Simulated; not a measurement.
# GaN (F-43m): Cl_N, q = +1, part 2 of 3

One charge state (+1) of a substitutional impurity in GaN (F-43m), run in a cell of 54 host atoms with 1 N taken out and 1 Cl put in.

Plane-wave PAW DFT, r2SCAN and PBEsol; relaxation and single points of a defect supercell at fixed charge in a uniform background.

So far: The starting structure; Geometry, r2SCAN.

## 3. Single point

Level of this step: plane-wave PAW DFT, r2SCAN; single point of a charged defect supercell on the structure relaxed with r2SCAN; PAW set soft_1.

This run also reports how far each state near the gap is spread, and the spin density at the nuclei.

Contents of qp1_M1.point/input.yaml:

```yaml
crystal:
  checkpoint: "../qp1_M1.relax.run"
  host: checkpoint
total_charge: 1
basis:
  ecutwfc: 500
  xc_grid: 2
hamiltonian:
  xc: r2scan
  pseudopotentials: { kind: paw, paw: { folder: soft_1 } }
kpoints:
  mp_grid: { grid: [2, 2, 2], shift: [0.5, 0.5, 0.5] }
magnetization:
  spin_polarized: true
  initial_magnetization: 1
  spin_locking: { lock_magnetization: hard }
scf:
  occupations: { method: fixed }
  max_iter: 100
output:
  forces: true
  eigenvalues: true
  charged_corrections:
    epsilon: 6.0
    static_epsilon: 10.56
    defect_position: [0.416667, 0.416667, 0.416667]
  eigenstates: { localisation: true }
  populations: true
  efg: {}
  band_densities: [{ bands: [v1, v1] }, { bands: [c1, c1] }]
  write_density: true
  write_potential: true
  volumetric_format: npy
checkpoint:
  read: "../qp1_M1.relax.run"
  write: "../qp1_M1.point.run"
  compress: false
  write_wavefunctions: false
  write_every: 100000
```

The run is started by

```
> dft run input.yaml --threads 4 --pin off --max-ram 15073MiB --backend cpu --events-out ev --progress --plain --runs-dir out
```

Numbers of over 12 decimals in the logs are rounded to 6 here.

The log of the run:

```text
[...]
crystal.checkpoint: the structure is that of <dir>, a `relax` run, at its step 5: its result, under r2scan at a charge of 1 e; 54 atoms read, 0 with a starting moment; crystal.structure_sha256 for this input is
[...]
Crystal: 54 atoms, lattice volume = 614.353 Å³
Basis set: ecut = 500 eV, 15593 PW (Γ), exchange–correlation on 144×144×144 points (8 copies of the dense FFT grid, shifted against one another)
Bands: 298, of which v1, the nominal top of the filled ones, is band 244 counted from 1 (243 counted from 0)
Symmetry: 1 space group operations
[...]
k-points: 4 of 8 (time reversal used)
[...]
Stability of the state it starts from, as read at its close in the collinear treatment: not read, because the mixer in use, unlike msr1, does not test its closes by its own steps (another_mixer); its run was given moments
Starting moments: Σ|m| = 1 μB on 54 of 54 sites; this step starts from the density that it was given
[...]
SCF iter   1: F=—  HF=-113468.314866 eV  |F-HF|=—  |Δ(HF+E_count)|=         —  Δρ=7.10e-7 (↑7.10e-7 ↓7.03e-7)  dr2=1.24e-8  dr2_τ=5.21e-11  dr2_m=3.97e-12  M=1.000 μB ∫|m|=1.055 μB  β_m=1.20  ethr=1.06e-11  ⟨swp⟩=3.0  Hψ=5870  notcnv=0
[...]
SCF iter   2: F=-113468.314866 eV  HF=-113468.314866 eV  |F-HF|=1.27e-8  |Δ(HF+E_count)|=   1.42e-8  Δρ=5.75e-7 (↑5.72e-7 ↓5.75e-7)  dr2=8.12e-9  dr2_τ=3.08e-11  dr2_m=3.89e-13  M=1.000 μB ∫|m|=1.055 μB  ethr=2.55e-12  ⟨swp⟩=7.0  Hψ=10732  notcnv=0
SCF 1 converged in 2 iterations: F = -113468.314866 eV  dr2 = 8.12e-9
[...]
this state was not tested for a lower state beside it, because the mixer in use, unlike msr1, does not test its closes by its own steps (another_mixer; see scf.mixing.algorithm and scf.lower_state_search)
SCF converged after 2 iterations
Magnetization: 1.0000 μB (244.0000 up, 243.0000 down)
Absolute magnetization: 1.0433 μB (∫|ρ↑−ρ↓|, with the PAW one-centre terms)
[...]
Per-site moments (μB) at R_I (Å): [(0.001752, 0.802549), (0.021288, 0.803035), (0.00330697, 0.801505), [... 51 left out ...]
Free energy (F): -113468.314866 eV
[...]
Internal energy: -113468.314866 eV  (E = F + TS)
E sigma→0 (E₀):  -113468.314866 eV
Fermi energy:    12.805270 (↑ 13.174506, ↓ 9.545835) eV
[...]
--- Forces (eV/Å), atoms counted from 1 ---
  atom   1  Ga     0.00133563    -0.00004352    -0.00026860
  atom   2  N      0.00122404     0.00473863     0.00190115
  [... 7 atoms left out ...]
  atom  10  N      0.00760502     0.00350139     0.00032515
  [... 1 atom left out ...]
  atom  12  N     -0.00301408     0.00225871     0.00308422
  [... 9 atoms left out ...]
  atom  22  N      0.00158233     0.00490370     0.00161704
  [... 1 atom left out ...]
  atom  24  N     -0.00091466    -0.00077169     0.00227934
  [... 2 atoms left out ...]
  atom  27  Ga    -0.00663007    -0.00690685    -0.00609179
  atom  28  Cl     0.00248054     0.00189981     0.00419476
  atom  29  Ga     0.00042915    -0.00188911     0.00059328
  atom  30  N     -0.00543078    -0.00280077     0.00165450
  [... 2 atoms left out ...]
  atom  33  Ga    -0.00811364     0.00455596     0.00206453
  [... 11 atoms left out ...]
  atom  45  Ga     0.00307205     0.00318372    -0.00211184
  [... 9 atoms left out ...]
  max |Σ_I F_I| component: 4.23e-3 eV/Å
--- PAW observables at the nuclei: V_zz in 10²¹ V/m², potentials from the cell's mean, atoms counted from 1 ---
  [... 18 lines on atoms farther from the defect left out ...]
  atom  10  N  V_zz =    +1.353853   η = 0.0359   by run symmetry: allowed
            electrostatic potential = -518.046278 V   contact ρ = 1412.689207 e/Å³   contact ρ_s (e/Å³): all electrons +0.604243, valence +0.590787
  [... 2 lines on atoms farther from the defect left out ...]
  atom  12  N  V_zz =    +1.351120   η = 0.1271   by run symmetry: allowed
[...]
atom  22  N  V_zz =    +1.352378   η = 0.0375   by run symmetry: allowed
[...]
atom  24  N  V_zz =    +1.348618   η = 0.1236   by run symmetry: allowed
[...]
atom  27  Ga V_zz =   +20.514788   η = 0.0005   by run symmetry: allowed
[...]
atom  28  Cl V_zz =    +0.022473   η = 0.7480   by run symmetry: allowed
[...]
atom  29  Ga V_zz =   +20.586600   η = 0.0027   by run symmetry: allowed
[...]
atom  30  N  V_zz =    +1.360463   η = 0.0312   by run symmetry: allowed
[...]
atom  33  Ga V_zz =   +20.576189   η = 0.0033   by run symmetry: allowed
[...]
atom  45  Ga V_zz =   +20.596584   η = 0.0034   by run symmetry: allowed
[...]
--- Charged-cell corrections in eV (Makov–Payne, q = +1.000 e, ε = 6.000 of the electrons, 10.560 with the ions) ---
[...]
E_corr1          = +0.407697  (monopole, q²α_M/2εL)
  F Makov-Payne    = n/a  (the rows are of the electrons' constant alone; dft place-levels tells what screens the charge)
[...]
--- Band table (eV; the first three rows and the last of 8) ---
[...]
[... further k-points left out ...]
--- Löwdin populations: 54 sites ---
  site symbol       q [e]    m [muB]
     0     Ga     12.1560     0.0086
     1      N      5.7968     0.0265
  [... 7 atoms left out ...]
     9      N      5.8000     0.0183
  [... 1 atom left out ...]
    11      N      5.7999     0.0169
  [... 9 atoms left out ...]
    21      N      5.7999     0.0181
  [... 1 atom left out ...]
    23      N      5.7998     0.0168
  [... 2 atoms left out ...]
    26     Ga     12.2061     0.0412
    27     Cl      6.9050    -0.0001
    28     Ga     12.2019     0.0351
    29      N      5.7991     0.0151
  [... 2 atoms left out ...]
    32     Ga     12.2025     0.0360
  [... 11 atoms left out ...]
    44     Ga     12.2018     0.0349
  [... 9 atoms left out ...]
  spilling = 0.001746 (of n_electrons = 487.000000)
--- Band densities, each state counted as filled ---
  window                                       electrons  max residual (eV)  cut levels
  bands: [v1, v1]                    1.000000 + 1.000000             3.0e-5           0
  bands: [c1, c1]                    1.000000 + 1.000000             4.6e-5           0
```

Elapsed: 2.2 min, on 4 threads of Intel Xeon Platinum 8259CL at 2.50GHz (Skylake/Cascade Lake), shared host; peak memory 4.8 GiB; 8.3 min of CPU time.

States next to the filling edge at the first k-point, on the run's own zero (eigenstates.tsv). The participation number counts the atoms that a state is spread over, of 54; bands count from 0.

| spin | band | energy (eV) | occupation | participation | largest share on | share |
| --- | --- | --- | --- | --- | --- | --- |
| down | 237 | 8.863 | 1.00 | 32.9 | N32 | 0.04 |
| down | 238 | 8.866 | 1.00 | 27.0 | N54 | 0.08 |
| down | 239 | 9.075 | 1.00 | 35.6 | N4 | 0.04 |
| down | 240 | 9.075 | 1.00 | 35.6 | N20 | 0.04 |
| down | 241 | 9.546 | 1.00 | 30.8 | N38 | 0.05 |
| down | 242 | 9.546 | 1.00 | 30.8 | N36 | 0.05 |
| down | 243 | 12.436 | 0.00 | 52.5 | N2 | 0.03 |
| down | 244 | 13.793 | 0.00 | 36.9 | Ga27 | 0.08 |
| down | 245 | 14.021 | 0.00 | 32.4 | Ga33 | 0.10 |
| down | 246 | 14.023 | 0.00 | 32.5 | Ga45 | 0.08 |
| down | 247 | 14.151 | 0.00 | 43.9 | Ga27 | 0.06 |
| up | 238 | 8.835 | 1.00 | 35.1 | N42 | 0.05 |
| up | 239 | 9.048 | 1.00 | 35.5 | N50 | 0.04 |
| up | 240 | 9.048 | 1.00 | 35.5 | N18 | 0.04 |
| up | 241 | 9.519 | 1.00 | 30.7 | N38 | 0.05 |
| up | 242 | 9.519 | 1.00 | 30.7 | N36 | 0.05 |
| up | 243 | 12.321 | 1.00 | 51.7 | N2 | 0.03 |
| up | 244 | 13.600 | 0.00 | 33.3 | Ga27 | 0.10 |
| up | 245 | 13.840 | 0.00 | 28.5 | Ga33 | 0.11 |
| up | 246 | 13.846 | 0.00 | 28.6 | Ga45 | 0.09 |
| up | 247 | 14.026 | 0.00 | 41.5 | Ga27 | 0.07 |
| up | 248 | 14.413 | 0.00 | 38.5 | Cl28 | 0.07 |

Valence electrons by atom (Löwdin), nearest atoms first, with the excess over far atoms of the same element, which can also hold differences between inequivalent host sites (the log counts sites from 0):

| atom | distance from the centre (Å) | electrons | excess |
| --- | --- | --- | --- |
| Cl28 | 0.01 | 6.905 | - |
| Ga29 | 2.34 | 12.202 | 0.036 |
| Ga45 | 2.35 | 12.202 | 0.036 |
| Ga27 | 2.35 | 12.206 | 0.041 |
| Ga33 | 2.35 | 12.202 | 0.037 |
| N24 | 3.20 | 5.800 | 0.001 |
| N12 | 3.20 | 5.800 | 0.001 |
| N30 | 3.20 | 5.799 | 0.000 |

The atoms' spheres hold 0.44 of the 1 μB, none over 0.03 μB.

Isotropic hyperfine couplings from the contact spin densities (Fermi contact term with core polarisation, no dipolar part), the largest:

| atom | isotope | distance from the centre (Å) | contact spin density (e/Å³) | A (MHz) |
| --- | --- | --- | --- | --- |
| Ga27 | 69Ga | 2.35 | 1.28 | 203.6 |
| Ga33 | 69Ga | 2.35 | 1.11 | 176.2 |
| Ga29 | 69Ga | 2.34 | 1.08 | 172.4 |
| Ga45 | 69Ga | 2.35 | 1.07 | 171.4 |
| Ga15 | 69Ga | 3.75 | 0.597 | 95.1 |
| Ga31 | 69Ga | 3.76 | 0.596 | 95.1 |
| Ga11 | 69Ga | 3.74 | 0.593 | 94.5 |
| Ga23 | 69Ga | 3.74 | 0.592 | 94.4 |
| Ga43 | 69Ga | 3.76 | 0.592 | 94.3 |
| Ga39 | 69Ga | 3.75 | 0.591 | 94.2 |

Spin density in the ac plane at fractional y = 0.417, through the centre, with atoms of N and Cl within 0.45 Å of it.

Values in units of 1e-2 e/Å³, 13 rows by 16 columns, each cell a mean:
```
0.1 0.1 0.0 0.0 0.1 0.1 0.0 0.0 0.0 0.3 0.3 0.2 0.0 0.0 0.0 0.1
0.0 0.0 0.2 0.2 0.1 0.0 0.0 0.0 0.0 0.1 0.1 0.1 0.0 0.0 0.0 0.0
0.5 1.4 0.2 0.3 0.1 0.3 1.2 0.2 0.0 0.0 0.2 1.3 0.8 0.1 0.0 0.0
0.1 1.2 1.1 0.0 0.1 0.1 1.6 0.4 0.0 0.2 0.1 0.8 1.9 0.4 0.1 0.2
0.3 0.1 0.2 0.0 0.0 0.0 0.1 0.1 0.0 0.3 0.4 0.1 0.2 0.1 0.1 0.4
0.3 0.2 0.0 0.0 0.0 0.0 0.0 0.0 0.0 0.1 0.3 0.2 0.1 0.0 0.1 0.2
0.0 0.1 0.0 0.0 0.0 0.0 0.0 0.0 0.0 0.0 0.0 0.1 0.1 0.0 0.0 0.0
0.4 2.1 1.0 0.0 0.0 0.0 0.0 0.0 0.0 0.0 0.1 1.2 1.5 0.2 0.0 0.0
0.0 0.5 0.5 0.0 0.0 0.0 0.0 0.0 0.0 0.0 0.0 0.1 0.5 0.1 0.0 0.1
0.1 0.1 0.1 0.3 0.2 0.0 0.0 0.0 0.0 0.0 0.0 0.1 0.2 0.1 0.1 0.1
0.4 0.3 0.1 0.3 0.1 0.1 0.3 0.0 0.0 0.0 0.1 0.3 0.1 0.3 0.2 0.0
1.1 2.8 0.7 0.1 0.1 0.4 2.5 0.5 0.0 0.1 0.1 1.2 1.8 0.1 0.1 0.0
0.2 1.3 1.2 0.1 0.1 0.0 0.7 0.2 0.0 0.3 0.3 0.1 0.6 0.4 0.0 0.1
```
Columns run along a (9.5 Å), rows up along c (9.5 Å). Atoms in or near the plane, at fractional coordinates: N at (0.08, 0.08), N at (0.08, 0.42), N at (0.08, 0.75), N at (0.42, 0.08), Cl at (0.42, 0.42), N at (0.42, 0.75), N at (0.75, 0.08), N at (0.75, 0.42), N at (0.75, 0.75).

Valence density in the ac plane at fractional y = 0.417, through the centre, with atoms of N and Cl within 0.45 Å of it. It is the smooth field of the valence electrons, not physical close to the nuclei.

Ten even steps from '_' (0.1 e/Å³) to '@' (3.4 e/Å³), each cell a mean:
```
::........__..::--::............::--::............::--
::..____________..::..____________..::..____________..
....______________....______________....____________..
::::..__________..::::::__________..::::..__________..
==##**::________..--####--________..==##**--________..
==@@@@##::..____..--%%@@%%--______..--%%@@%%::______..
::**@@@@==........::++@@@@++....__..::++@@@@++....__..
..::--==--............--==--....::::..::--==--....::::
::..__....______..______....__..::--::........__..::--
....______________________________......____________..
....______________....______________....______________
::::..__________..----::..________..::::..__________..
==##**::________..======--..______..--####--________..
==@@@@##::______..==--::==--..______--%%@@%%--______..
::**@@@@==..______::==----==::______..++%%@@++....__..
..::--==--....____..::--====::______....--==--....::::
::................____........____............__..::--
::..__________....__________________....____________..
....____________....________________....______________
::::..__________..::::..____________::::..__________..
==##**--________..--****::________..--****::________..
--%%@@%%::______..--%%@@%%::______..--%%@@##::______..
::++@@@@++....__..::++@@@@++..____..::**@@@@++....__..
..::--==--....::::..::--++--::....::..::--++--::..::::
```
Columns run along a (9.5 Å), rows up along c (9.5 Å). Atoms in or near the plane, at fractional coordinates: N at (0.08, 0.08), N at (0.08, 0.42), N at (0.08, 0.75), N at (0.42, 0.08), Cl at (0.42, 0.42), N at (0.42, 0.75), N at (0.75, 0.08), N at (0.75, 0.42), N at (0.75, 0.75).

(Continued in part 3 of 3.)

[Logs are printed without paths, hosts, clocks, repeated set-up lines and the standing remarks that a program may print on its own settings, such as how far it seeks lower states.]

[Hosts, paths, dates, database ids (printed as entryN), source tags and the programs' standing remarks are cut or masked in the printed files.]

[A defect's name tells the site on which it was built; relaxed atoms can leave that site.]

[For some hosts the program warned that the k-mesh of the response run may be too coarse for force constants and the static dielectric constant; such warnings are not shown here.]
